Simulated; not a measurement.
# Angle-resolved view of monolayer Sr2CoBr2O2, part 2 of 4

Aim: the bands that angle-resolved photoemission would see on monolayer Sr2CoBr2O2, and the vacuum level.

DFT, LDA+U, plane-wave PAW, default files, scalar-relativistic.

So far. Step 2 (The crystal that the slab is cut from): At this lattice the functional leaves a pressure of -6.0 GPa, which narrows the bands against the functional's own equilibrium. At the Fermi level the DOS is 0.48 states/eV a cell, and on the broadened curves Co 3d holds 70 % of the total there.

**3. Relaxation**

System of this step: Sr2CoBr2O2. The cell holds 7 atoms: 2 Br, 2 Sr, 1 Co and 2 O. Its edges and angles: a = 4.103 Å, b = 4.103 Å, c = 20.991 Å, α = 90.0°, β = 90.0°, γ = 90.0°. It derives from Sr2CoBr2O2. How the cell was made: sheets cut from a layered crystal; 1 sheet. Regions: L1, 1 atom (1 Br); L2, 1 atom (1 Sr); L3, 3 atoms (2 O and 1 Co); rest, 2 atoms (1 Sr and 1 Br). Vacuum lies along c.

Levels and vacuum steps follow bond lengths, so the atoms are relaxed first. A dispersion term is on. Its parameters are those fitted for PBE, a rough choice beside LDA, which binds strongly by itself.

input.yaml

```yaml
crystal:
  lattice:
    - [4.10257591, 0.0, 0.0]
    - [0.0, 4.10257591, 0.0]
    - [0.0, 0.0, 20.9909573794]
  atoms:
    - { symbol: Br, position: [0.5, 0.5, 0.642703291] }
    - { symbol: Sr, position: [0.0, 0.0, 0.578361563] }
    - { symbol: Co, position: [0.5, 0.5, 0.5], spin: 2.0 }
    - { symbol: O, position: [0.5, 0.0, 0.5] }
    - { symbol: O, position: [0.0, 0.5, 0.5] }
    - { symbol: Sr, position: [0.0, 0.0, 0.421638437] }
    - { symbol: Br, position: [0.5, 0.5, 0.357296709] }
magnetization:
  spin_polarized: true
kpoints:
  mp_grid: { grid: [6, 6, 1] }
scf:
  occupations: { method: fermi_dirac, width: 0.02 }
  n_extra_bands: 8
hamiltonian:
  xc: lda
  pseudopotentials: { kind: paw }
  dispersion: d3bj
  hubbard: [{ species: Co, l: d, u_eff: 3.3 }]
output:
  forces: true
  write_potential: true
  volumetric_format: []
relax:
  f_tol: 0.03
  max_steps: 45
```

Command:

```bash
$ dft run input.yaml --threads 4 --pin off --max-ram 12288MiB --backend cpu --events-out ev --progress --plain --runs-dir out
```

Numbers of over 12 decimals in the logs are rounded to 6 here.

The log of the run:

```text
Warning: the engine holds no damping parameters fitted to this dispersion correction and functional, so the run takes those fitted to pbe (hamiltonian.dispersion, under Limitations)
[...]
Crystal: 7 atoms, lattice volume = 353.302 Å³
Basis set: ecut = 420 eV, 6903 PW (Γ)
Bands: 40, of which v1, the nominal top of the filled ones, is band 32 counted from 1 (31 counted from 0)
Symmetry: 16 space group operations
[...]
k-points: 10 of 36
[...]
Starting moments: Σ|m| = 2 μB on 1 of 7 sites
[...]
SCF iter   1: F=—  HF=-18460.846104 eV  |F-HF|=—  |Δ(HF+E_count)|=         —  Δρ=3.49e-2 (↑3.49e-2 ↓2.97e-2)  dr2=1.74e1  dr2_m=1.16e0  M=2.956 μB ∫|m|=2.972 μB  β_m=1.00  ethr=3.10e-3  ⟨swp⟩=18.0  Hψ=5737  notcnv=0
[...]
SCF iter  28: F=-18458.057546 eV  HF=-18458.057545 eV  |F-HF|=1.38e-8  |Δ(HF+E_count)|=   9.81e-8  Δρ=3.34e-6 (↑3.34e-6 ↓3.12e-6)  dr2=8.86e-9  dr2_m=3.03e-8  M=2.944 μB ∫|m|=2.987 μB  ethr=2.55e-9  ⟨swp⟩=9.1  Hψ=6484  notcnv=0
SCF 1 converged in 28 iterations: F = -18458.057546 eV  dr2 = 8.86e-9
[...]
relax step   1: F+E_penalty+E_count = -18458.05754550 eV  Δ(F+E_penalty+E_count) = +0.000e0 eV  max|allowed force component| = 5.879e-1 eV/Å  Δτ_max = 0.0000 Å  (28 SCF iters, dr2 threshold 2.25e-5 eV, accepted)
[...]
SCF iter   6: F=-18458.092313 eV  HF=-18458.092315 eV  |F-HF|=1.74e-6  |Δ(HF+E_count)|=   2.02e-5  Δρ=3.62e-5 (↑3.12e-5 ↓3.62e-5)  dr2=1.38e-5  dr2_m=4.96e-7  M=2.944 μB ∫|m|=2.992 μB  ethr=3.43e-8  ⟨swp⟩=12.1  Hψ=8255  notcnv=0
SCF 2 converged in 6 iterations: F = -18458.092313 eV  dr2 = 1.38e-5
relax step   2: F+E_penalty+E_count = -18458.09231311 eV  Δ(F+E_penalty+E_count) = -3.477e-2 eV  max|allowed force component| = 1.387e0 eV/Å  Δτ_max = 0.1933 Å  (6 SCF iters, dr2 threshold 2.16e-5 eV, accepted)
SCF iter   1: F=—  HF=-18458.263498 eV  |F-HF|=—  |Δ(HF+E_count)|=         —  Δρ=1.82e-3 (↑1.25e-3 ↓1.82e-3)  dr2=9.83e-2  dr2_m=7.57e-4  M=2.944 μB ∫|m|=2.990 μB  β_m=0.30  ethr=5.16e-4  ⟨swp⟩=6.8  Hψ=2677  notcnv=0  defer=56
[...]
SCF iter   6: F=-18458.238603 eV  HF=-18458.238603 eV  |F-HF|=1.33e-7  |Δ(HF+E_count)|=   7.07e-7  Δρ=3.19e-5 (↑2.79e-5 ↓3.19e-5)  dr2=8.65e-6  dr2_m=6.27e-7  M=2.944 μB ∫|m|=2.993 μB  ethr=1.59e-7  ⟨swp⟩=12.2  Hψ=8130  notcnv=0
SCF 3 converged in 6 iterations: F = -18458.238603 eV  dr2 = 8.65e-6
relax step   3: F+E_penalty+E_count = -18458.23860310 eV  Δ(F+E_penalty+E_count) = -1.463e-1 eV  max|allowed force component| = 1.408e-1 eV/Å  Δτ_max = 0.1106 Å  (6 SCF iters, dr2 threshold 1.00e-4 eV, accepted)
[...]
relax step   4: F+E_penalty+E_count = -18458.24536849 eV  Δ(F+E_penalty+E_count) = -6.765e-3 eV  max|allowed force component| = 1.572e-2 eV/Å  Δτ_max = 0.0515 Å  (6 SCF iters, dr2 threshold 1.24e-6 eV, accepted)
[...]
SCF iter   2: F=-18458.245369 eV  HF=-18458.245369 eV  |F-HF|=2.11e-8  |Δ(HF+E_count)|=   1.51e-8  Δρ=3.28e-6 (↑3.12e-6 ↓3.28e-6)  dr2=9.82e-8  dr2_m=9.74e-9  M=2.944 μB ∫|m|=2.992 μB  ethr=1.59e-10  ⟨swp⟩=8.8  Hψ=6110  notcnv=0
SCF 5 converged in 2 iterations: F = -18458.245369 eV  dr2 = 9.82e-8
relax step   5: F+E_penalty+E_count = -18458.24536859 eV  Δ(F+E_penalty+E_count) = -9.644e-8 eV  max|allowed force component| = 1.575e-2 eV/Å  Δτ_max = 0.0000 Å  (2 SCF iters, accepted)
NSCF: frozen V_eff on 10 k-points
the band table was solved once a step of the walk had ended and its energy, with any forces and stress, was formed, with the checks that follow a solve (4273 applications of the Hamiltonian). They found nothing against the state; the energy, forces and stress were not computed again (output.eigenvalues in the input reference)
WARN: The output density's exchange-correlation potential varies sharply where the density is thin. Do not read a vacuum level from v_tot or v_xc, or from such a field of the output density. On a cell that repeats whose density bears no net charge and no dipole along the vacuum's axis use v_es (v_loc + v_h of the components); under efield.dipole_correction with no amplitude use v_es + v_field, which holds any externa [...]
SCF converged after 2 iterations
Magnetization: 2.9445 μB (32.9722 up, 30.0278 down)
Absolute magnetization: 2.9900 μB (∫|ρ↑−ρ↓|, with the PAW one-centre terms)
[...]
Per-site moments (μB) at R_I (Å): [(0.033680, 1.138621), (-0.000783737, 1.059906), (2.438165, 0.846156), (0.108288, 0.846156), (0.108288, 0.846156), (-0.000783737, 1.059906), (0.033680, 1.138621)]
Free energy (F): -18458.245369 eV
[...]
Internal energy: -18458.245347 eV  (E = F + TS)
E sigma→0 (E₀):  -18458.245358 eV
Entropy (-TS):   -0.000021 eV (-0.003 meV/atom)
Fermi energy:    0.912983 eV
[...]
--- Forces (eV/Å), atoms counted from 1 ---
  atom   1  Br     0.00000000     0.00000000    -0.01574849
  atom   2  Sr     0.00000000     0.00000000    -0.01016946
  atom   3  Co     0.00000000    -0.00000000     0.00000000
  atom   4  O      0.00000000    -0.00000000     0.00000000
  atom   5  O      0.00000000     0.00000000     0.00000000
  atom   6  Sr     0.00000000     0.00000000     0.01016946
  atom   7  Br     0.00000000     0.00000000     0.01574849
  max |Σ_I F_I| component: 1.53e-28 eV/Å
--- Band table (eV; the first three rows and the last of 20) ---
  k-point 0 ↑: bands = [... 28 lower, -2.4844, -2.4364, -1.8735, -1.7288, -1.7288, 2.7929, 3.2966, 3.4794, ... 4 higher]
  k-point 1 ↑: bands = [... 28 lower, -2.4929, -2.3472, -1.7696, -1.7030, -1.4792, 3.3022, 3.6922, 3.8542, ... 4 higher]
  k-point 2 ↑: bands = [... 28 lower, -2.5031, -1.9952, -1.9018, -1.4665, -1.0332, 3.5515, 4.0895, 4.2621, ... 4 higher]
  k-point 9 ↓: bands = [... 28 lower, -0.2530, -0.2530, 1.9889, 2.3701, 4.1571, 4.2759, 4.6316, 5.1253, ... 4 higher]
Occupation matrices written to <dir>
--- The result so far, ahead of a search for a lower minimum behind the relaxation; the run's own can be another ---
--- Relaxed structure (5 steps of the walk, 5 accepted, 0 SCFs on fresh bases) ---
  F+E_penalty+E_count = -18458.24536859 eV   max|allowed force component| = 1.575e-2 eV/Å
  atoms:
    - { symbol: Br, position: [0.5, 0.5, 0.631499] }
    - { symbol: Sr, position: [0, 0, 0.573716] }
    - { symbol: Co, position: [0.5, 0.5, 0.500000] }
    - { symbol: O, position: [0.5, 0, 0.500000] }
    - { symbol: O, position: [0, 0.5, 0.500000] }
    - { symbol: Sr, position: [0, 0, 0.426284] }
    - { symbol: Br, position: [0.5, 0.5, 0.368501] }
--- Search for a lower minimum behind the relaxation: the rows below count on from the relaxation's ---
SCF iter   1: F=—  HF=-18461.497828 eV  |F-HF|=—  |Δ(HF+E_count)|=         —  Δρ=3.48e-2 (↑3.48e-2 ↓2.81e-2)  dr2=2.10e1  dr2_m=7.67e-1  M=2.598 μB ∫|m|=2.611 μB  β_m=1.00  ethr=3.10e-3  ⟨swp⟩=18.9  Hψ=5957  notcnv=0
[...]
SCF iter  52: F=-18458.245369 eV  HF=-18458.245369 eV  |F-HF|=8.73e-11  |Δ(HF+E_count)|=  2.91e-11  Δρ=8.84e-8 (↑8.84e-8 ↓7.43e-8)  dr2=2.74e-11  dr2_m=1.16e-11  M=2.944 μB ∫|m|=2.992 μB  ethr=1.60e-12  ⟨swp⟩=1.1  Hψ=2130  notcnv=0
SCF 1 converged in 52 iterations: F = -18458.245369 eV  dr2 = 2.74e-11
Symmetry: 4 space group operations
k-points: 16 of 36
[...]
SCF iter   3: F=-18458.245369 eV  HF=-18458.245369 eV  |F-HF|=8.77e-10  |Δ(HF+E_count)|=   2.57e-7  Δρ=5.81e-7 (↑2.47e-7 ↓5.81e-7)  dr2=1.46e-9  dr2_m=1.87e-10  M=2.944 μB ∫|m|=2.992 μB  ethr=1.59e-10  ⟨swp⟩=1.1  Hψ=2692  notcnv=0
a single-point calculation of the run's input, under the relaxation's own `scf.mixing.negative_modes` where the relaxation goes by `scf.lower_state_search: light` itself or types `scf.max_iter`, was made at the relaxed geometry, from the atoms, in 55 SCF iterations in all. It converged -0.0 meV from the relaxation's final energy, with moments (0.03, 0.00, 2.44, 0.11, 0.11, 0.00, 0.03 Bohr magnetons, atom by atom), which does not count as lower, and the relaxation's result stands. No further magnetic order was relaxed to its end, and one can end lower (see `relax.adjacent_minimum`).
SCF converged after 2 iterations
Magnetization: 2.9445 μB (32.9722 up, 30.0278 down)
Absolute magnetization: 2.9900 μB (∫|ρ↑−ρ↓|, with the PAW one-centre terms)
[...]
Per-site moments (μB) at R_I (Å): [(0.033680, 1.138621), (-0.000783737, 1.059906), (2.438165, 0.846156), (0.108288, 0.846156), (0.108288, 0.846156), (-0.000783737, 1.059906), (0.033680, 1.138621)]
Free energy (F): -18458.245369 eV
[...]
Internal energy: -18458.245347 eV  (E = F + TS)
E sigma→0 (E₀):  -18458.245358 eV
Entropy (-TS):   -0.000021 eV (-0.003 meV/atom)
Fermi energy:    0.912983 eV
[...]
--- Forces (eV/Å), atoms counted from 1 ---
  atom   1  Br     0.00000000     0.00000000    -0.01574849
  atom   2  Sr     0.00000000     0.00000000    -0.01016946
  atom   3  Co     0.00000000    -0.00000000     0.00000000
  atom   4  O      0.00000000    -0.00000000     0.00000000
  atom   5  O      0.00000000     0.00000000     0.00000000
  atom   6  Sr     0.00000000     0.00000000     0.01016946
  atom   7  Br     0.00000000     0.00000000     0.01574849
  max |Σ_I F_I| component: 1.53e-28 eV/Å
--- Band table (eV; the first three rows and the last of 20) ---
  k-point 0 ↑: bands = [... 28 lower, -2.4844, -2.4364, -1.8735, -1.7288, -1.7288, 2.7929, 3.2966, 3.4794, ... 4 higher]
  k-point 1 ↑: bands = [... 28 lower, -2.4929, -2.3472, -1.7696, -1.7030, -1.4792, 3.3022, 3.6922, 3.8542, ... 4 higher]
  k-point 2 ↑: bands = [... 28 lower, -2.5031, -1.9952, -1.9018, -1.4665, -1.0332, 3.5515, 4.0895, 4.2621, ... 4 higher]
  k-point 9 ↓: bands = [... 28 lower, -0.2530, -0.2530, 1.9889, 2.3701, 4.1571, 4.2759, 4.6316, 5.1253, ... 4 higher]
--- Relaxed structure (5 steps of the walk, 5 accepted, 0 SCFs on fresh bases) ---
  F+E_penalty+E_count = -18458.24536859 eV   max|allowed force component| = 1.575e-2 eV/Å
  atoms:
    - { symbol: Br, position: [0.5, 0.5, 0.631499] }
    - { symbol: Sr, position: [0, 0, 0.573716] }
    - { symbol: Co, position: [0.5, 0.5, 0.500000] }
    - { symbol: O, position: [0.5, 0, 0.500000] }
    - { symbol: O, position: [0, 0.5, 0.500000] }
    - { symbol: Sr, position: [0, 0, 0.426284] }
    - { symbol: Br, position: [0.5, 0.5, 0.368501] }
```

It took 68 s on 4 threads of Intel Xeon Platinum 8488C (Sapphire Rapids), shared host; peak memory 1.5 GiB.

Step by step:

| step | energy less that of the first step (eV) | largest force component (eV/Å) |
| --- | --- | --- |
| 1 | 0.0000 | 0.5879 |
| 2 | -0.0348 | 1.3875 |
| 3 | -0.1811 | 0.1408 |
| 4 | -0.1878 | 0.0157 |
| 5 | -0.1878 | 0.0157 |
| 5 | -0.1878 | 0.0157 |

The atoms that moved most (Å):

| atom | dx | dy | dz | length |
| --- | --- | --- | --- | --- |
| Br1 | 0.000 | 0.000 | -0.235 | 0.235 |
| Br7 | 0.000 | 0.000 | 0.235 | 0.235 |
| Sr2 | 0.000 | 0.000 | -0.098 | 0.098 |
| Sr6 | 0.000 | 0.000 | 0.098 | 0.098 |

Numbers from this step:

- free energy: -18458.2454 eV
- Fermi energy: 0.9130 eV
- magnetization: 2.944 μB
- absolute magnetization: 2.990 μB
- site moments: 0.03368, -7.84e-4, 2.438, 0.1083, 0.1083, -7.84e-4, 0.03368 μB
- work function, upper face: 4.110 eV
- work function, lower face: 4.110 eV

The relaxation ends 27 meV an atom lower, with a largest force component of 0.016 eV/Å.

**4. Layer-resolved bands, DOS and potential**

The main run: bands along the zone's path, the projected DOS and the planar potential.

input.yaml

```yaml
crystal:
  lattice:
    - [4.10257591, 0.0, 0.0]
    - [0.0, 4.10257591, 0.0]
    - [0.0, 0.0, 20.9909573794]
  atoms:
    - { symbol: Br, position: [0.5, 0.5, 0.6314991451] }
    - { symbol: Sr, position: [0.0, 0.0, 0.5737164968] }
    - { symbol: Co, position: [0.5, 0.5, 0.5], spin: 2.0 }
    - { symbol: O, position: [0.5, 0.0, 0.5] }
    - { symbol: O, position: [0.0, 0.5, 0.5] }
    - { symbol: Sr, position: [0.0, 0.0, 0.4262835032] }
    - { symbol: Br, position: [0.5, 0.5, 0.3685008549] }
magnetization:
  spin_polarized: true
kpoints:
  mp_grid: { grid: [6, 6, 1] }
scf:
  occupations: { method: fermi_dirac, width: 0.02 }
  n_extra_bands: 10
hamiltonian:
  xc: lda
  pseudopotentials: { kind: paw }
  hubbard: [{ species: Co, l: d, u_eff: 3.3 }]
output:
  forces: true
  write_potential: true
  volumetric_format: []
  efg: { contact_densities: true }
  dos:
    projected: true
    de: 0.05
    e_range: [-30, 12]
    method: { smearing: { sigma: 0.12, scheme: gaussian } }
  eigenstates:
    kpoints:
      - [0.5, 0.5, 0.0]
      - [0.475, 0.475, 0.0]
      - [0.45, 0.45, 0.0]
      - [0.425, 0.425, 0.0]
      - [0.4, 0.4, 0.0]
      - [0.375, 0.375, 0.0]
      # [... 40 more points ...]
      - [0.5, 0.42857143, 0.0]
      - [0.5, 0.46428571, 0.0]
    e_range: [-8.0, 6.0]
    unfold:
      supercell_matrix: [[1, 0, 0], [0, 1, 0], [0, 0, 1]]
      layers:
        axis: 3
        edges: [0.177942, 0.451307, 0.451407, 0.548592, 0.548692, 0.822057]
```

The log of the run:

```text
[...]
Crystal: 7 atoms, lattice volume = 353.302 Å³
Basis set: ecut = 420 eV, 6903 PW (Γ)
Bands: 42, of which v1, the nominal top of the filled ones, is band 32 counted from 1 (31 counted from 0)
Symmetry: 16 space group operations
[...]
k-points: 10 of 36
[...]
Starting moments: Σ|m| = 2 μB on 1 of 7 sites
[...]
SCF iter   1: F=—  HF=-18460.101416 eV  |F-HF|=—  |Δ(HF+E_count)|=         —  Δρ=3.47e-2 (↑3.47e-2 ↓2.80e-2)  dr2=2.10e1  dr2_m=7.68e-1  M=2.598 μB ∫|m|=2.614 μB  β_m=1.00  ethr=3.10e-3  ⟨swp⟩=17.8  Hψ=6380  notcnv=0
[...]
SCF iter  15: F=—  HF=-18456.846966 eV  |F-HF|=—  |Δ(HF+E_count)|=   2.49e-2  Δρ=4.59e-3 (↑3.70e-3 ↓4.59e-3)  dr2=1.59e-1  dr2_m=2.77e-3  M=2.944 μB ∫|m|=2.988 μB  β_m=0.30  ethr=3.93e-6  ⟨swp⟩=2.0  Hψ=1418  notcnv=0  defer=95
[...]
spin-set hold released at iteration 15 (site moments' squared step at or under half its running peak, from the soft ceiling on): the magnetisation degrees of freedom join the quasi-Newton model from the next iteration; the mixer history was flushed
SCF iter  16: F=—  HF=-18456.837345 eV  |F-HF|=—  |Δ(HF+E_count)|=   9.62e-3  Δρ=2.68e-3 (↑2.35e-3 ↓2.68e-3)  dr2=2.67e-2  dr2_m=1.10e-3  M=2.939 μB ∫|m|=2.979 μB  β_m=0.31  ethr=3.93e-6  ⟨swp⟩=3.6  Hψ=2214  notcnv=0  defer=99
[...]
SCF iter  25: F=-18456.847841 eV  HF=-18456.847841 eV  |F-HF|=1.96e-10  |Δ(HF+E_count)|=  1.82e-11  Δρ=1.92e-7 (↑1.24e-7 ↓1.92e-7)  dr2=2.66e-10  dr2_m=4.95e-11  M=2.944 μB ∫|m|=2.992 μB  ethr=4.14e-12  ⟨swp⟩=7.0  Hψ=5178  notcnv=0
SCF 1 converged in 25 iterations: F = -18456.847841 eV  dr2 = 2.66e-10
[...]
Symmetry: 4 space group operations
k-points: 16 of 36
[...]
SCF iter   4: F=-18456.847841 eV  HF=-18456.847841 eV  |F-HF|=4.15e-10  |Δ(HF+E_count)|=   2.72e-9  Δρ=2.06e-7 (↑1.65e-7 ↓2.06e-7)  dr2=4.56e-10  dr2_m=8.86e-12  M=2.944 μB ∫|m|=2.992 μB  ethr=7.78e-11  ⟨swp⟩=1.0  Hψ=2817  notcnv=0
[...]
SCF converged after 25 iterations
an eigenvalue changed by more than its tolerance at an iteration that met the thresholds in force, so the SCF went on 1 time: the last check found none over its tolerance
Magnetization: 2.9445 μB (32.9722 up, 30.0278 down)
Absolute magnetization: 2.9900 μB (∫|ρ↑−ρ↓|, with the PAW one-centre terms)
[...]
Per-site moments (μB) at R_I (Å): [(0.033676, 1.138621), (-0.000782633, 1.059906), (2.438162, 0.846156), (0.108277, 0.846156), (0.108277, 0.846156), (-0.000782633, 1.059906), (0.033676, 1.138621)]
Free energy (F): -18456.847841 eV
[...]
Internal energy: -18456.847819 eV  (E = F + TS)
E sigma→0 (E₀):  -18456.847830 eV
Entropy (-TS):   -0.000021 eV (-0.003 meV/atom)
Fermi energy:    0.913310 eV
[...]
--- Forces (eV/Å), atoms counted from 1 ---
  atom   1  Br     0.00000000     0.00000000     0.08429647
  atom   2  Sr     0.00000000     0.00000000     0.06020977
  atom   3  Co     0.00000000    -0.00000000     0.00000000
  atom   4  O      0.00000000    -0.00000000     0.00000000
  atom   5  O      0.00000000     0.00000000     0.00000000
  atom   6  Sr     0.00000000     0.00000000    -0.06020977
  atom   7  Br     0.00000000     0.00000000    -0.08429647
  max |Σ_I F_I| component: 1.39e-17 eV/Å
[...]
atom   1  Br V_zz =    +1.152743   η = 0.0000   by run symmetry: allowed
[...]
atom   2  Sr V_zz =    +5.439485   η = 0.0000   by run symmetry: allowed
[...]
atom   3  Co V_zz =   -12.160737   η = 0.0000   by run symmetry: allowed
[...]
atom   4  O  V_zz =    +5.508635   η = 0.5317   by run symmetry: allowed
[...]
atom   5  O  V_zz =    +5.508635   η = 0.5317   by run symmetry: allowed
[...]
atom   6  Sr V_zz =    +5.439485   η = 0.0000   by run symmetry: allowed
[...]
atom   7  Br V_zz =    +1.152743   η = 0.0000   by run symmetry: allowed
[...]
--- Band table (eV; the first three rows and the last of 20) ---
  k-point 0 ↑: bands = [... 28 lower, -2.4840, -2.4361, -1.8731, -1.7284, -1.7284, 2.7932, 3.2970, 3.4797, ... 6 higher]
  k-point 1 ↑: bands = [... 28 lower, -2.4925, -2.3468, -1.7693, -1.7027, -1.4788, 3.3026, 3.6926, 3.8546, ... 6 higher]
  k-point 2 ↑: bands = [... 28 lower, -2.5027, -1.9948, -1.9014, -1.4662, -1.0328, 3.5519, 4.0899, 4.2624, ... 6 higher]
  k-point 9 ↓: bands = [... 28 lower, -0.2527, -0.2527, 1.9892, 2.3705, 4.1574, 4.2762, 4.6320, 5.1256, ... 6 higher]
Occupation matrices written to <dir>
```

Elapsed: 50 s, on 4 threads; peak memory 1.6 GiB; 3 min of CPU time.

Numbers from this step:

```yaml
free_energy: -18456.8478 eV
fermi_energy: 0.9133 eV
site_moments: 0.03368, -7.83e-4, 2.438, 0.1083, 0.1083, -7.83e-4, 0.03368 μB
share_of_occupied_states_in_no_projected_shell: 0.0138 of the occupied states in the window
dos_at_the_fermi_level: 0.2159 states/eV/cell
work_function_upper_face: 4.109 eV
work_function_lower_face: 4.109 eV
```

A(k,E), total, spin up over k along the path and E. Zero: Fermi level.

Ten even steps from '_' (0.0 eV⁻¹) to '@' (9.5 eV⁻¹), each cell a mean:
```
..::--::..::====++==++======++====----..______..--==++--::..
::::::....__..::......::::::......::..::----====--::::..::::
..........::..::--==::::::::::--------::....______..........
____________......::----------::::................__________
____________________..::::::..______________________________
____________________________________________________________
____________________________________________________________
..________________________________________________________..
__......____________________________________________......__
________..________________________________________..________
__________....________________________________....__________
--::::..______....________________......::....______..::::--
----==++++++==----==++------====--::::::::::::--==++++==----
....::::----::::::::..::--::..::------------==--::::::......
__________..::++**%%@@@@@@@@@@##********##**++==::..________
====++++++**++====::::..__..::====--::::::------====++++====
======----::::::------++++++==++++++******++====--------====
----------------::--==++==++--::________....::....::--------
........::::--==++++==------==++==------------====--::......
..........::==--..______________::......::::....::::........
....::----::______________________......____________::::....
::::..__________________________________..............::::::
```
Columns: k along the path (Å⁻¹) from 0 to 2.61; rows upwards: E (eV) from -7.7 to 4.47.

(Continued in part 3 of 4.)

[Logs are printed without paths, hosts, clocks, repeated set-up lines and the standing remarks that a program may print on its own settings, such as how far it seeks lower states.]

[Hosts, paths, dates, database ids (printed as entryN), source tags and the programs' standing remarks are cut or masked in the printed files.]

[Maps of the electrostatic potential energy from the program leave out the sawtooth potential of an applied field or a dipole correction, so their vacuum need not be flat; work functions include it.]
